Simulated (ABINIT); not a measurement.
# Beyond one shot: CsHgF3 (Pm-3m)

How far does self-consistency move the gap of CsHgF3 (Pm-3m)?

Method: LDA and many-body steps on it, plane waves, in ABINIT 10.8.3.

Report form: the programs' logs are mostly left out.

## 1. Set-up

Symmetry: Pm-3m, No. 221, cubic system. The conventional cell has a = 4.570 Å, b = 4.570 Å, c = 4.570 Å, α = 90.00°, β = 90.00°, γ = 90.00°. Cs has 12 F at 3.23 Å nearest. Nearest to Hg lie 6 F at 2.29 Å. Nearest to F lie 2 Hg at 2.29 Å and 4 Cs at 3.23 Å. Farther neighbours and most contacts between anions are not listed.

The cell and positions come from the Crystallography Open Database and are kept as given unless a step says otherwise. Spin-orbit coupling is left out unless a step names it.

## 2. Empty states on the mesh, 2×2×2 mesh, 96 bands

This step: ABINIT 10.8.3; DFT, LDA, plane waves, norm-conserving pseudopotentials.

The sums over transitions need many empty states on a uniform mesh; this step solves for them.

Contents of run.abi:

```
acell 3*1.0 Angstrom
rprim 
  4.570000000000 0.000000000000 0.000000000000
  0.000000000000 4.570000000000 0.000000000000
  0.000000000000 0.000000000000 4.570000000000
ntypat 3
znucl 55 80 9
natom 5
typat 1 2 3 3 3
xred 
  0.000000000000 0.000000000000 0.000000000000
  0.500000000000 0.500000000000 0.500000000000
  0.000000000000 0.500000000000 0.500000000000
  0.500000000000 0.000000000000 0.500000000000
  0.500000000000 0.500000000000 0.000000000000
pp_dirpath "pseudos"
pseudos "Cs.upf, Hg.upf, F.upf"
ecut 36
ngkpt 2 2 2
nshiftk 1
shiftk 0 0 0
kptopt 1
chksymbreak 0
iscf -2
irdden 1
istwfk *1
nband 96
nbdbuf 8
tolwfr 1e-09
nstep 60
prtvol 0
indata_prefix "in"
outdata_prefix "out"
tmpdata_prefix "tmp"
```

Run with:

```sh
OMP_NUM_THREADS=2 mpirun -n 4 abinit run.abi > log
```

Elapsed: 41 s, on 4 MPI ranks of Arm Neoverse N1, shared host; peak memory 0.34 GiB.

This step gave:

| Quantity | Value |
| --- | --- |
| gap | 0.4452 eV |
| k of the valence top | 0.5, 0.5, 0 |
| k of the conduction bottom | 0, 0, 0 |
| least direct gap | 2.582 eV |
| k points computed | 4 |
| lowest point of the top converged band, above the valence top | 37.40 eV |

On this mesh the gap is 0.445 eV.

The density comes from a self-consistent run that is not shown.

## 3. Screening, 2×2×2 mesh, 88 bands, screening to 106.1 eV

The RPA dielectric matrix is built and inverted for each q.

This step: RPA screening on LDA, plane waves, norm-conserving pseudopotentials.

run.abi, as its differences from that of step 2:

```diff
@@ -23,10 +23,11 @@
 chksymbreak 0
-iscf -2
-irdden 1
 istwfk *1
-nband 96
-nbdbuf 8
-tolwfr 1e-09
-nstep 60
-prtvol 0
+occopt 1
+irdwfk 1
+optdriver 3
+nband 88
+ecuteps 3.9
+inclvkb 2
+awtr 1
+symchi 1
 indata_prefix "in"
```

Run with:

```sh
OMP_NUM_THREADS=1 mpirun -n 8 abinit run.abi > log
```

The job ended after 21 s (8 MPI ranks; peak memory 1.7 GiB; 2.8 min of CPU time).

Numbers from this step:

* ε∞ with local fields, on this mesh, along the program's q direction: 3.357
* the same without local fields: 3.603
* plasma frequency: 26.88 eV
* plane waves in the screening matrix: 251

Local fields lower ε∞ by 7 %. On a Γ-centred mesh this coarse the value itself is usually too large, while a short band sum pulls it down.

## 4. G0W0

The self-energy is evaluated for the states that the input lists, and the levels follow from it, in one-shot runs by the linearised quasiparticle equation.

This step: G0W0 on LDA, plane waves, norm-conserving pseudopotentials.

run.abi, as its differences from that of step 3:

```diff
@@ -26,8 +26,17 @@
 irdwfk 1
-optdriver 3
+optdriver 4
 nband 88
+gwcalctyp 0
+ecutsigx 36
+symsigma 1
+nkptgw 2
+kptgw 
+  0.5000000000 0.5000000000 0.0000000000
+  0.0000000000 0.0000000000 0.0000000000
+bdgw 
+  23 27
+  23 28
 ecuteps 3.9
-inclvkb 2
-awtr 1
-symchi 1
+irdscr 1
+ppmodel 1
 indata_prefix "in"
```

Wall time 9.8 s (8 MPI ranks); peak memory 1.5 GiB.

This step gave:

| Property | Result |
| --- | --- |
| G0W0 gap on the points computed | 2.373 eV |
| starting gap on the mesh | 0.4452 eV |
| k of the valence top | 0.5, 0.5, 0 |
| k of the conduction bottom | 0, 0, 0 |
| Z at the valence top | 0.791 |
| Z at the conduction bottom | 0.842 |
| least direct G0W0 gap on the computed points | 5.123 eV |

The gap on the mesh goes from 0.45 eV to 2.37 eV, a correction of +1.93 eV.

## 5. evGW0, cycle 1

This step: evGW0 on LDA, plane waves, norm-conserving pseudopotentials.

run.abi, as its differences from that of step 4:

```diff
@@ -28,12 +28,16 @@
 nband 88
-gwcalctyp 0
+gwcalctyp 10
 ecutsigx 36
 symsigma 1
-nkptgw 2
+nkptgw 4
 kptgw 
+  0.0000000000 0.0000000000 0.0000000000
+  0.5000000000 0.0000000000 0.0000000000
   0.5000000000 0.5000000000 0.0000000000
-  0.0000000000 0.0000000000 0.0000000000
+  0.5000000000 0.5000000000 0.5000000000
 bdgw 
-  23 27
-  23 28
+  9 35
+  9 35
+  9 35
+  9 35
 ecuteps 3.9
```

Elapsed: 52 s, on 8 MPI ranks; peak memory 3.1 GiB; 6.9 min of CPU time.

This step gave:

* quasiparticle gap on the mesh: 2.76 eV
* gap of the density functional on the mesh: 0.4452 eV
* k of the valence top: 0.5, 0.5, 0
* k of the conduction bottom: 0, 0, 0
* Z at the valence top: 0.791
* Z at the conduction bottom: 0.842
* least direct quasiparticle gap on the computed points: 5.717 eV

Against G0W0 in ABINIT (2×2×2 mesh, 88 bands, screening to 106.1 eV, Godby-Needs plasmon pole), the gap moves by +0.387 eV. This first cycle still uses the starting levels; it takes the full correction, at all points of the mesh, and its linearised value is 2.373 eV.

## 6. evGW0, cycle 2

The corrected levels of the last cycle go back in.

run.abi, as its differences from that of step 5:

```diff
@@ -45,2 +45,3 @@
 ppmodel 1
+irdqps 1
 indata_prefix "in"
```

Elapsed: 50 s, on 8 MPI ranks; peak memory 3.1 GiB.

This step gave:

* quasiparticle gap on the mesh: 2.625 eV
* gap of the density functional on the mesh: 0.4452 eV
* k of the valence top: 0.5, 0.5, 0
* k of the conduction bottom: 0, 0, 0
* least direct quasiparticle gap on the computed points: 5.548 eV

Against the cycle before, the gap moves by −0.135 eV.

## 7. evGW0, cycle 3

run.abi is that of step 6.

Run time: 51 s. Hardware: 8 MPI ranks; peak memory 3.1 GiB.

This step gave:

* quasiparticle gap on the mesh: 2.629 eV
* gap of the density functional on the mesh: 0.4452 eV
* k of the valence top: 0.5, 0.5, 0
* k of the conduction bottom: 0, 0, 0
* least direct quasiparticle gap on the computed points: 5.555 eV

Against the cycle before, the gap moves by +0.004 eV.

## 8. Screening, 2×2×2 mesh, 88 bands, screening to 106.1 eV

This step: RPA screening on LDA, plane waves, norm-conserving pseudopotentials.

run.abi, as its differences from that of step 7:

```diff
@@ -26,22 +26,13 @@
 irdwfk 1
-optdriver 4
+optdriver 3
 nband 88
+ecuteps 3.9
+inclvkb 2
+awtr 1
+symchi 1
 gwcalctyp 10
-ecutsigx 36
-symsigma 1
-nkptgw 4
-kptgw 
-  0.0000000000 0.0000000000 0.0000000000
-  0.5000000000 0.0000000000 0.0000000000
-  0.5000000000 0.5000000000 0.0000000000
-  0.5000000000 0.5000000000 0.5000000000
-bdgw 
-  9 35
-  9 35
-  9 35
-  9 35
-ecuteps 3.9
-irdscr 1
-ppmodel 1
-irdqps 1
+mbpt_sciss 2.678 eV
+nqptdm 1
+qptdm 
+  0 0 0
 indata_prefix "in"
```

It took 16 s on 8 MPI ranks; peak memory 1.7 GiB; 2.1 min of CPU time.

Numbers from this step:

```
ε∞ with local fields, on this mesh, along the program's q direction : 2.688
the same without local fields                                       : 2.879
plasma frequency                                                    : 26.88 eV
plane waves in the screening matrix                                 : 251
```

This screening uses the functional's bands under a rigid shift, the mean opening of the cycle before.

## 9. Screening, 2×2×2 mesh, 88 bands, screening to 106.1 eV

This step: RPA screening on LDA from quasiparticle energies, plane waves, norm-conserving pseudopotentials.

run.abi, as its differences from that of step 8:

```diff
@@ -32,7 +32,9 @@
 symchi 1
+irdqps 1
 gwcalctyp 10
-mbpt_sciss 2.678 eV
-nqptdm 1
+nqptdm 3
 qptdm 
-  0 0 0
+  0.5000000000 0.0000000000 0.0000000000
+  0.5000000000 0.5000000000 0.0000000000
+  0.5000000000 0.5000000000 0.5000000000
 indata_prefix "in"
```

Contents of mrgscr.stdin:

```
2
merged
q0_SCR
out_SCR
1
```

Run with:

```sh
OMP_NUM_THREADS=1 mpirun -n 8 abinit run.abi > log; mrgscr < mrgscr.stdin
```

Run time: 11 s. Hardware: 8 MPI ranks; peak memory 1.3 GiB; 85 s of CPU time.

Numbers from this step:

| Quantity | Value |
| --- | --- |
| plasma frequency | 26.88 eV |
| plane waves in the screening matrix | 251 |

This screening reads the quasiparticle levels of the cycle before.

## 10. evGW, cycle 1

This step: evGW on LDA, plane waves, norm-conserving pseudopotentials.

run.abi, as its differences from that of step 9:

```diff
@@ -26,12 +26,10 @@
 irdwfk 1
-optdriver 3
+optdriver 4
 nband 88
-ecuteps 3.9
-inclvkb 2
-awtr 1
-symchi 1
-irdqps 1
 gwcalctyp 10
-nqptdm 3
-qptdm 
+ecutsigx 36
+symsigma 1
+nkptgw 4
+kptgw 
+  0.0000000000 0.0000000000 0.0000000000
   0.5000000000 0.0000000000 0.0000000000
@@ -39,2 +37,11 @@
   0.5000000000 0.5000000000 0.5000000000
+bdgw 
+  9 35
+  9 35
+  9 35
+  9 35
+ecuteps 3.9
+irdscr 1
+ppmodel 1
+irdqps 1
 indata_prefix "in"
```

Run with:

```sh
OMP_NUM_THREADS=1 mpirun -n 8 abinit run.abi > log
```

Wall time 50 s (8 MPI ranks); peak memory 3.1 GiB; 6.7 min of CPU time.

Numbers from this step:

| Property | Result |
| --- | --- |
| quasiparticle gap on the mesh | 3.236 eV |
| gap of the density functional on the mesh | 0.4452 eV |
| k of the valence top | 0.5, 0.5, 0 |
| k of the conduction bottom | 0, 0, 0 |
| least direct quasiparticle gap on the computed points | 6.304 eV |

Against G0W0 in ABINIT (2×2×2 mesh, 88 bands, screening to 106.1 eV, Godby-Needs plasmon pole), the gap moves by +0.863 eV.

## 11. Screening, 2×2×2 mesh, 88 bands, screening to 106.1 eV

This step: RPA screening on LDA, plane waves, norm-conserving pseudopotentials.

run.abi, as its differences from that of step 10:

```diff
@@ -26,22 +26,13 @@
 irdwfk 1
-optdriver 4
+optdriver 3
 nband 88
+ecuteps 3.9
+inclvkb 2
+awtr 1
+symchi 1
 gwcalctyp 10
-ecutsigx 36
-symsigma 1
-nkptgw 4
-kptgw 
-  0.0000000000 0.0000000000 0.0000000000
-  0.5000000000 0.0000000000 0.0000000000
-  0.5000000000 0.5000000000 0.0000000000
-  0.5000000000 0.5000000000 0.5000000000
-bdgw 
-  9 35
-  9 35
-  9 35
-  9 35
-ecuteps 3.9
-irdscr 1
-ppmodel 1
-irdqps 1
+mbpt_sciss 3.372 eV
+nqptdm 1
+qptdm 
+  0 0 0
 indata_prefix "in"
```

It took 16 s on 8 MPI ranks; peak memory 1.8 GiB; 2.1 min of CPU time.

Numbers from this step:

* ε∞ with local fields, on this mesh, along the program's q direction: 2.588
* the same without local fields: 2.768
* plasma frequency: 26.88 eV
* plane waves in the screening matrix: 251

This screening uses the functional's bands under a rigid shift, the mean opening of the cycle before.

## 12. Screening, 2×2×2 mesh, 88 bands, screening to 106.1 eV

This step: RPA screening on LDA from quasiparticle energies, plane waves, norm-conserving pseudopotentials.

run.abi, as its differences from that of step 11:

```diff
@@ -32,7 +32,9 @@
 symchi 1
+irdqps 1
 gwcalctyp 10
-mbpt_sciss 3.372 eV
-nqptdm 1
+nqptdm 3
 qptdm 
-  0 0 0
+  0.5000000000 0.0000000000 0.0000000000
+  0.5000000000 0.5000000000 0.0000000000
+  0.5000000000 0.5000000000 0.5000000000
 indata_prefix "in"
```

mrgscr.stdin is that of step 9.

Run with:

```sh
OMP_NUM_THREADS=1 mpirun -n 8 abinit run.abi > log; mrgscr < mrgscr.stdin
```

It took 11 s on 8 MPI ranks; peak memory 1.3 GiB.

Numbers from this step:

| Property | Result |
| --- | --- |
| plasma frequency | 26.88 eV |
| plane waves in the screening matrix | 251 |

This screening reads the quasiparticle levels of the cycle before.

## 13. evGW, cycle 2

This step: evGW on LDA, plane waves, norm-conserving pseudopotentials.

run.abi, as its differences from that of step 12:

```diff
@@ -26,12 +26,10 @@
 irdwfk 1
-optdriver 3
+optdriver 4
 nband 88
-ecuteps 3.9
-inclvkb 2
-awtr 1
-symchi 1
-irdqps 1
 gwcalctyp 10
-nqptdm 3
-qptdm 
+ecutsigx 36
+symsigma 1
+nkptgw 4
+kptgw 
+  0.0000000000 0.0000000000 0.0000000000
   0.5000000000 0.0000000000 0.0000000000
@@ -39,2 +37,11 @@
   0.5000000000 0.5000000000 0.5000000000
+bdgw 
+  9 35
+  9 35
+  9 35
+  9 35
+ecuteps 3.9
+irdscr 1
+ppmodel 1
+irdqps 1
 indata_prefix "in"
```

Run with:

```sh
OMP_NUM_THREADS=1 mpirun -n 8 abinit run.abi > log
```

The job ended after 53 s (8 MPI ranks; peak memory 3.1 GiB; 7.1 min of CPU time).

This step gave:

```
quasiparticle gap on the mesh                         : 3.350 eV
gap of the density functional on the mesh             : 0.4452 eV
k of the valence top                                  : 0.5, 0.5, 0
k of the conduction bottom                            : 0, 0, 0
least direct quasiparticle gap on the computed points : 6.442 eV
```

Against the cycle before, the gap moves by +0.114 eV.

## 14. Screening, 2×2×2 mesh, 88 bands, screening to 106.1 eV

This step: RPA screening on LDA, plane waves, norm-conserving pseudopotentials.

run.abi, as its differences from that of step 13:

```diff
@@ -26,22 +26,13 @@
 irdwfk 1
-optdriver 4
+optdriver 3
 nband 88
+ecuteps 3.9
+inclvkb 2
+awtr 1
+symchi 1
 gwcalctyp 10
-ecutsigx 36
-symsigma 1
-nkptgw 4
-kptgw 
-  0.0000000000 0.0000000000 0.0000000000
-  0.5000000000 0.0000000000 0.0000000000
-  0.5000000000 0.5000000000 0.0000000000
-  0.5000000000 0.5000000000 0.5000000000
-bdgw 
-  9 35
-  9 35
-  9 35
-  9 35
-ecuteps 3.9
-irdscr 1
-ppmodel 1
-irdqps 1
+mbpt_sciss 3.491 eV
+nqptdm 1
+qptdm 
+  0 0 0
 indata_prefix "in"
```

Run time: 18 s. Hardware: 8 MPI ranks; peak memory 1.8 GiB; 2.3 min of CPU time.

Numbers from this step:

| Quantity | Value |
| --- | --- |
| ε∞ with local fields, on this mesh, along the program's q direction | 2.572 |
| the same without local fields | 2.751 |
| plasma frequency | 26.88 eV |
| plane waves in the screening matrix | 251 |

This screening uses the functional's bands under a rigid shift, the mean opening of the cycle before.

## 15. Screening, 2×2×2 mesh, 88 bands, screening to 106.1 eV

This step: RPA screening on LDA from quasiparticle energies, plane waves, norm-conserving pseudopotentials.

run.abi, as its differences from that of step 14:

```diff
@@ -32,7 +32,9 @@
 symchi 1
+irdqps 1
 gwcalctyp 10
-mbpt_sciss 3.491 eV
-nqptdm 1
+nqptdm 3
 qptdm 
-  0 0 0
+  0.5000000000 0.0000000000 0.0000000000
+  0.5000000000 0.5000000000 0.0000000000
+  0.5000000000 0.5000000000 0.5000000000
 indata_prefix "in"
```

mrgscr.stdin is that of step 12.

Run with:

```sh
OMP_NUM_THREADS=1 mpirun -n 8 abinit run.abi > log; mrgscr < mrgscr.stdin
```

Wall time 12 s (8 MPI ranks); peak memory 1.3 GiB; 96 s of CPU time.

Numbers from this step:

* plasma frequency: 26.88 eV
* plane waves in the screening matrix: 251

This screening reads the quasiparticle levels of the cycle before.

(Part 1 of 2 ends here.)

[Paths, hosts, dates, memory and timing lines, banners, echoed tables and standing remarks are left out of the program output.]

[Logs are printed without paths, hosts, clocks, repeated set-up lines and the standing remarks that a program may print on its own settings, such as how far it seeks lower states.]

[Runs of the session that timed out or met a known fault of the program may be left out.]

[Hosts, paths, dates, database ids (printed as entryN), source tags and the programs' standing remarks are cut or masked in the printed files.]

[G0W0 gaps are taken among the corrected bands and points alone; a level outside them can change the order at an edge.]

[Where the unnamed code stands beside ABINIT at settings called matched, ABINIT's density can come from a denser mesh and the files from another edition; pairs whose starting gaps differed by over 0.03 eV were left out, so agreement reads better than it is.]
